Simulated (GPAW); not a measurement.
# GeSe (Pnma): changed settings of a GW run in GPAW

A base run on GeSe (Pnma), then changed inputs.

Program: GPAW 26.7.0. Level of theory: PBE and many-body steps on it, plane waves. Results are calculated unless marked as measured.

The database entry behind the starting cell differs from later determinations by our own check (about 0.3 % short), so it need not match the best structure at ambient conditions.

## Step 1: The structure

The structure is orthorhombic, space group Pnma (No. 62). Conventional cell: a = 10.790 Å, b = 3.820 Å, c = 4.380 Å, α = 90.00°, β = 90.00°, γ = 90.00°. Ge has 3 Se at 2.54 to 2.58 Å nearest. Se has 3 Ge at 2.54 to 2.58 Å nearest. Farther neighbours and most contacts between anions are not listed.

As a file:

```cif
data_structure
_symmetry_space_group_name_H-M 'P 1'
_symmetry_Int_Tables_number 1
_cell_length_a 10.7900
_cell_length_b 3.8200
_cell_length_c 4.3800
_cell_angle_alpha 90.000
_cell_angle_beta 90.000
_cell_angle_gamma 90.000
_cell_volume 180.53
loop_
_atom_site_label
_atom_site_type_symbol
_atom_site_fract_x
_atom_site_fract_y
_atom_site_fract_z
_atom_site_occupancy
Ge1 Ge 0.12100 0.75000 0.89400 1
Ge2 Ge 0.62100 0.75000 0.60600 1
Ge3 Ge 0.37900 0.25000 0.39400 1
Ge4 Ge 0.87900 0.25000 0.10600 1
Se5 Se 0.85200 0.75000 0.49700 1
Se6 Se 0.35200 0.75000 0.00300 1
Se7 Se 0.64800 0.25000 0.99700 1
Se8 Se 0.14800 0.25000 0.50300 1
```

The cell and positions come from the Crystallography Open Database and are kept as given unless a step says otherwise.

## Step 2: Base

This step: GPAW 26.7.0; G0W0 on PBE, plane waves, PAW.

G0W0 replaces the xc potential by the self-energy, built once from these orbitals. Only a window of levels is corrected, while the sums run over the empty bands that the input names.

run.py

```python
import json
import numpy as np
from gpaw.mpi import world
from gpaw.response.g0w0 import G0W0

gw = G0W0('full.gpw',
    filename='gw',
    kpts=[0],
    bands=(18, 22),
    ecut=30,
    nbands=67,
    integrate_gamma='WS',
    ppa=True)
gw.calculate()
res = {mode: {k: v for k, v in r.items() if k != 'sigma_eskwn'}
       for mode, r in gw.all_results.items()}

if world.rank == 0:
    with open('result.json', 'w') as f:
        json.dump(res, f, default=lambda x: x.tolist())
```

Started as:

```bash
$ mpirun -n 8 gpaw python run.py
```

Numbers of over 12 decimals in the logs are rounded to 6 here.

Output:

```text
Using integrator: PointIntegrator
FrequencyGridDescriptor(from 0.000+0.000j to 0.000+27.211j eV, 2 points)
Nonperiodic BCs:  [False False False]
Using integrator: PointIntegrator
FrequencyGridDescriptor(from 0.000+0.000j to 0.000+27.211j eV, 2 points)
Nonperiodic BCs:  [False False False]
  ___  _ _ _
 |   || | | |
 | | || | | |
 |__ ||_____|
 |___|

BZ k-points: Symmetries present (total): 2

  [... matrices ...]
32 k-points: 2 x 4 x 4 Monkhorst-Pack grid + [1/4,1/8,1/8]
20 k-points in the irreducible part of the Brillouin zone
       k-points in crystal coordinates                weights
   0:     0.00000000    0.00000000    0.00000000          1/32
   1:     0.00000000    0.00000000    0.25000000          2/32
   2:     0.00000000    0.00000000    0.50000000          1/32
   3:     0.00000000    0.25000000   -0.25000000          2/32
   4:     0.00000000    0.25000000    0.00000000          2/32
   5:     0.00000000    0.25000000    0.25000000          2/32
   6:     0.00000000    0.25000000    0.50000000          2/32
   7:     0.00000000    0.50000000    0.00000000          1/32
   8:     0.00000000    0.50000000    0.25000000          2/32
   9:     0.00000000    0.50000000    0.50000000          1/32
          ...
  19:     0.50000000    0.50000000    0.50000000          1/32

Distributing spins, k-points and bands (1 x 1 x 4) over 8 processes
Number of blocks: 1

Quasi particle states:
k-points (IBZ indices): [0]
Band range: (18, 22)
  [... matrices ...]
Computational parameters:
Plane wave cut-off: 30 eV
Number of bands: 67
Coulomb cutoff: None
Broadening: 0.1 eV

fxc modes: GW
Kernel: RPA
Using Godby-Needs plasmon-pole approximation:
  Fitting energy: i*E0, E0 = 1.000 Hartree
Summing all q:

Calculating screened Coulomb potential
No Coulomb truncation
FrequencyGridDescriptor(from 0.000+0.000j to 0.000+27.211j eV, 2 points)
Removing empty qpoint cache files...

Calculating chi0 body with:
    Ground state adapter containing:
    Number of spins: 1
    Number of kpoints: 32
    Number of irreducible kpoints: 20
    Number of completely occupied states: 20
    Number of partially occupied states: 20
    Occupied states memory: 7.91015625 M / cpu

    Linear response parametrization:
    q_c: [0.0, 0.0, 0.0]
    Number of frequency points: 2
    Planewave cutoff: 30.0
    Number of bands: 67
    Number of planewaves: 69
    Broadening (eta): 1e-06
    comm.size: 8
    kncomm.size: 8
    blockcomm.size: 1

    Memory estimate of potentially large arrays:
        chi0_wGG: 0.145294 M / cpu
Integrating chi0 body.

Symmetries of q_c:
    Direct symmetries (Uq -> q): 2
    Indirect symmetries (TUq -> q): 0
In total 2 allowed symmetries.

  [... matrices ...]
20 groups of equivalent kpoints. 37.5% reduction.

Integral kind: response function
Integrating chi0 head and wings.

Symmetries of q_c:
    Direct symmetries (Uq -> q): 2
    Indirect symmetries (TUq -> q): 0
In total 2 allowed symmetries.

  [... matrices ...]
20 groups of equivalent kpoints. 37.5% reduction.

Integral kind: response function wings

Calculating chi0 body with:
    Ground state adapter containing:
    Number of spins: 1
    Number of kpoints: 32
    Number of irreducible kpoints: 20
    Number of completely occupied states: 20
    Number of partially occupied states: 20
    Occupied states memory: 7.91015625 M / cpu

    Linear response parametrization:
[... the further q-points ...]

Results:
f:      Occupation numbers
eps:     KS-eigenvalues [eV]
vxc:     KS vxc [eV]
exx:     Exact exchange [eV]
sigma:   Self-energies [eV]
dsigma:  Self-energy derivatives
Z:       Renormalization factors
qp:      QP-energies [eV]

k-point 0 (0): (0.000, 0.000, 0.000)                GW
band       f     eps     vxc     exx   sigma  dsigma       Z      qp
                                                                   GW
  18   1.000   5.306 -14.302 -16.187   2.397  -0.272   0.786   5.709
  19   1.000   6.042 -15.063 -16.396   2.063  -0.262   0.792   6.620
  20   0.000   6.763 -12.058  -8.660  -2.438  -0.247   0.802   7.532
  21   0.000   8.770 -11.814  -7.857  -2.948  -0.248   0.802   9.579
```

Wall time 46 s (8 MPI ranks of Intel Xeon Platinum 8259CL at 2.50GHz (Skylake/Cascade Lake), shared host); peak memory 2.7 GiB.

Numbers from this step:

```
G0W0 gap on the points computed              : 0.9117 eV
least direct G0W0 gap on the computed points : 0.9117 eV
Z at the valence top                         : 0.7923
Z at the conduction bottom                   : 0.8016
starting gap on the mesh                     : 0.7203 eV
k of the valence top                         : 0, 0, 0
k of the conduction bottom                   : 0, 0, 0
```

The gap on the mesh goes from 0.72 eV to 0.91 eV, a correction of +0.19 eV.

## Step 3: Treatment of q = 0

run.py: that of step 2 with these lines changed.

```diff
@@ -9,5 +9,5 @@
     bands=(18, 22),
-    ecut=30,
-    nbands=67,
-    integrate_gamma='WS',
+    ecut=40,
+    nbands=103,
+    integrate_gamma='sphere',
     ppa=True)
```

Started as:

```bash
$ mpirun -n 8 gpaw python run.py
```

Output:

```text
Using integrator: PointIntegrator
FrequencyGridDescriptor(from 0.000+0.000j to 0.000+27.211j eV, 2 points)
Nonperiodic BCs:  [False False False]
Using integrator: PointIntegrator
FrequencyGridDescriptor(from 0.000+0.000j to 0.000+27.211j eV, 2 points)
Nonperiodic BCs:  [False False False]
  ___  _ _ _
 |   || | | |
 | | || | | |
 |__ ||_____|
 |___|

BZ k-points: Symmetries present (total): 2

  [... matrices ...]
32 k-points: 2 x 4 x 4 Monkhorst-Pack grid + [1/4,1/8,1/8]
20 k-points in the irreducible part of the Brillouin zone
       k-points in crystal coordinates                weights
   0:     0.00000000    0.00000000    0.00000000          1/32
   1:     0.00000000    0.00000000    0.25000000          2/32
   2:     0.00000000    0.00000000    0.50000000          1/32
[...]
9:     0.00000000    0.50000000    0.50000000          1/32
          ...
  19:     0.50000000    0.50000000    0.50000000          1/32

Distributing spins, k-points and bands (1 x 1 x 4) over 8 processes
Number of blocks: 1

Quasi particle states:
k-points (IBZ indices): [0]
Band range: (18, 22)
  [... matrices ...]
Computational parameters:
Plane wave cut-off: 40 eV
Number of bands: 103
Coulomb cutoff: None
Broadening: 0.1 eV

fxc modes: GW
Kernel: RPA
Using Godby-Needs plasmon-pole approximation:
  Fitting energy: i*E0, E0 = 1.000 Hartree
Summing all q:

Calculating screened Coulomb potential
No Coulomb truncation
FrequencyGridDescriptor(from 0.000+0.000j to 0.000+27.211j eV, 2 points)
Removing empty qpoint cache files...

Calculating chi0 body with:
    Ground state adapter containing:
    Number of spins: 1
    Number of kpoints: 32
    Number of irreducible kpoints: 20
    Number of completely occupied states: 20
    Number of partially occupied states: 20
    Occupied states memory: 7.91015625 M / cpu

    Linear response parametrization:
    q_c: [0.0, 0.0, 0.0]
    Number of frequency points: 2
    Planewave cutoff: 40.0
    Number of bands: 103
    Number of planewaves: 93
    Broadening (eta): 1e-06
    comm.size: 8
    kncomm.size: 8
    blockcomm.size: 1

    Memory estimate of potentially large arrays:
        chi0_wGG: 0.263947 M / cpu
Integrating chi0 body.

Symmetries of q_c:
    Direct symmetries (Uq -> q): 2
    Indirect symmetries (TUq -> q): 0
In total 2 allowed symmetries.

  [... matrices ...]
20 groups of equivalent kpoints. 37.5% reduction.

Integral kind: response function
Integrating chi0 head and wings.

Symmetries of q_c:
    Direct symmetries (Uq -> q): 2
    Indirect symmetries (TUq -> q): 0
In total 2 allowed symmetries.

  [... matrices ...]
20 groups of equivalent kpoints. 37.5% reduction.

Integral kind: response function wings

Calculating chi0 body with:
    Ground state adapter containing:
    Number of spins: 1
    Number of kpoints: 32
    Number of irreducible kpoints: 20
    Number of completely occupied states: 20
    Number of partially occupied states: 20
    Occupied states memory: 7.91015625 M / cpu

    Linear response parametrization:
[... the further q-points ...]

Results:
f:      Occupation numbers
eps:     KS-eigenvalues [eV]
vxc:     KS vxc [eV]
exx:     Exact exchange [eV]
sigma:   Self-energies [eV]
dsigma:  Self-energy derivatives
Z:       Renormalization factors
qp:      QP-energies [eV]

k-point 0 (0): (0.000, 0.000, 0.000)                GW
band       f     eps     vxc     exx   sigma  dsigma       Z      qp
                                                                   GW
  18   1.000   5.306 -14.302 -16.187   2.060  -0.274   0.785   5.444
  19   1.000   6.042 -15.063 -16.396   1.718  -0.266   0.790   6.346
  20   0.000   6.763 -12.058  -8.660  -2.680  -0.250   0.800   7.337
  21   0.000   8.770 -11.814  -7.857  -3.261  -0.253   0.798   9.325
```

Wall time 73 s (8 MPI ranks); peak memory 3.1 GiB.

This step gave:

```yaml
g0w0_gap_on_the_points_computed: 0.9908 eV
least_direct_g0w0_gap_on_the_computed_points: 0.9908 eV
z_at_the_valence_top: 0.7897
z_at_the_conduction_bottom: 0.7999
starting_gap_on_the_mesh: 0.7203 eV
k_of_the_valence_top: 0, 0, 0
k_of_the_conduction_bottom: 0, 0, 0
```

Against G0W0 in GPAW (2×4×4 mesh, 67 bands, screening to 30 eV, Godby-Needs plasmon pole), the gap moves by +0.079 eV.

## Step 4: More bands than the file holds

run.py: that of step 3 with these lines changed.

```diff
@@ -10,4 +10,4 @@
     ecut=40,
-    nbands=103,
-    integrate_gamma='sphere',
+    nbands=1257,
+    integrate_gamma='WS',
     ppa=True)
```

Started as:

```bash
$ mpirun -n 8 gpaw python run.py
```

Output:

```text
Using integrator: PointIntegrator
FrequencyGridDescriptor(from 0.000+0.000j to 0.000+27.211j eV, 2 points)
Nonperiodic BCs:  [False False False]
Using integrator: PointIntegrator
FrequencyGridDescriptor(from 0.000+0.000j to 0.000+27.211j eV, 2 points)
Nonperiodic BCs:  [False False False]
  ___  _ _ _
 |   || | | |
 | | || | | |
 |__ ||_____|
 |___|

BZ k-points: Symmetries present (total): 2

  [... matrices ...]
32 k-points: 2 x 4 x 4 Monkhorst-Pack grid + [1/4,1/8,1/8]
20 k-points in the irreducible part of the Brillouin zone
       k-points in crystal coordinates                weights
   0:     0.00000000    0.00000000    0.00000000          1/32
   1:     0.00000000    0.00000000    0.25000000          2/32
   2:     0.00000000    0.00000000    0.50000000          1/32
[...]
9:     0.00000000    0.50000000    0.50000000          1/32
          ...
  19:     0.50000000    0.50000000    0.50000000          1/32

Distributing spins, k-points and bands (1 x 1 x 4) over 8 processes
Number of blocks: 1

Quasi particle states:
k-points (IBZ indices): [0]
Band range: (18, 22)
  [... matrices ...]
Computational parameters:
Plane wave cut-off: 40 eV
Number of bands: 1257
Coulomb cutoff: None
Broadening: 0.1 eV

fxc modes: GW
Kernel: RPA
Using Godby-Needs plasmon-pole approximation:
  Fitting energy: i*E0, E0 = 1.000 Hartree
Summing all q:

Calculating screened Coulomb potential
No Coulomb truncation
FrequencyGridDescriptor(from 0.000+0.000j to 0.000+27.211j eV, 2 points)
Removing empty qpoint cache files...

Calculating chi0 body with:
    Ground state adapter containing:
    Number of spins: 1
    Number of kpoints: 32
    Number of irreducible kpoints: 20
    Number of completely occupied states: 20
    Number of partially occupied states: 20
    Occupied states memory: 7.91015625 M / cpu

    Linear response parametrization:
    q_c: [0.0, 0.0, 0.0]
    Number of frequency points: 2
    Planewave cutoff: 40.0
    Number of bands: 1257
    Number of planewaves: 93
    Broadening (eta): 1e-06
    comm.size: 8
    kncomm.size: 8
    blockcomm.size: 1

    Memory estimate of potentially large arrays:
        chi0_wGG: 0.263947 M / cpu
Integrating chi0 body.

Symmetries of q_c:
    Direct symmetries (Uq -> q): 2
    Indirect symmetries (TUq -> q): 0
In total 2 allowed symmetries.

  [... matrices ...]
20 groups of equivalent kpoints. 37.5% reduction.

Integral kind: response function

--- the script ended with ---
AssertionError: Increase GS-nbands or decrease chi0-nbands!
```

Wall time 15 s (8 MPI ranks); peak memory 2.2 GiB.

The run stopped with an error after 15 s.

The program's words: AssertionError: Increase GS-nbands or decrease chi0-nbands!

The fault put into this input: more bands than the file holds.

## Step 5: Side by side

Times are wall times on 8 MPI ranks of Intel Xeon Platinum 8259CL at 2.50GHz (Skylake/Cascade Lake), shared host, good to a factor of about two.

```
               run   mesh  bands  screening cutoff (eV)  DFT gap (eV)  gap on the mesh (eV)  direct (eV)  time
              base  2×4×4     67                     30         0.720                 0.912        0.912  46 s
treatment of q = 0  2×4×4    103                     40         0.720                 0.991        0.991  73 s
```

## Step 6: Outcome

* base: 0.912 eV
* treatment of q = 0: 0.991 eV
* known limits: not at the basis limit; no spin-orbit coupling; coarse k mesh

What this shows: Treatment of q = 0: +0.079 eV against base (keys changed: ecut_chi, nbands and integrate_gamma; the shift is their joint effect). Bands and cutoff are finite, so the gap is not at the basis limit. The miss can reach some tenths of an eV and take either sign; the mesh is an error of its own. These stock PAW sets were not made for GW; the filled d or f shell of Ge and Se lies in the frozen core, which bears on start and correction. In the G0W0 runs levels were corrected at 1 k point alone, so a gap called «on the mesh» is the least over those, and an edge elsewhere would be missed. A denser mesh or path gives a starting gap of 0.63 eV: the GW mesh misses a band edge, so its gaps are not the fundamental one. The 2×4×4 mesh is coarse for this cell, which bears on the long-range parts of exchange and screening. The many-body steps are scalar-relativistic: spin-orbit coupling is not in them.

[Paths, hosts, dates, memory and timing lines, banners, echoed tables and standing remarks are left out of the program output.]

[Logs are printed without paths, hosts, clocks, repeated set-up lines and the standing remarks that a program may print on its own settings, such as how far it seeks lower states.]

[Runs of the session that timed out or met a known fault of the program may be left out.]

[Hosts, paths, dates, database ids (printed as entryN), source tags and the programs' standing remarks are cut or masked in the printed files.]
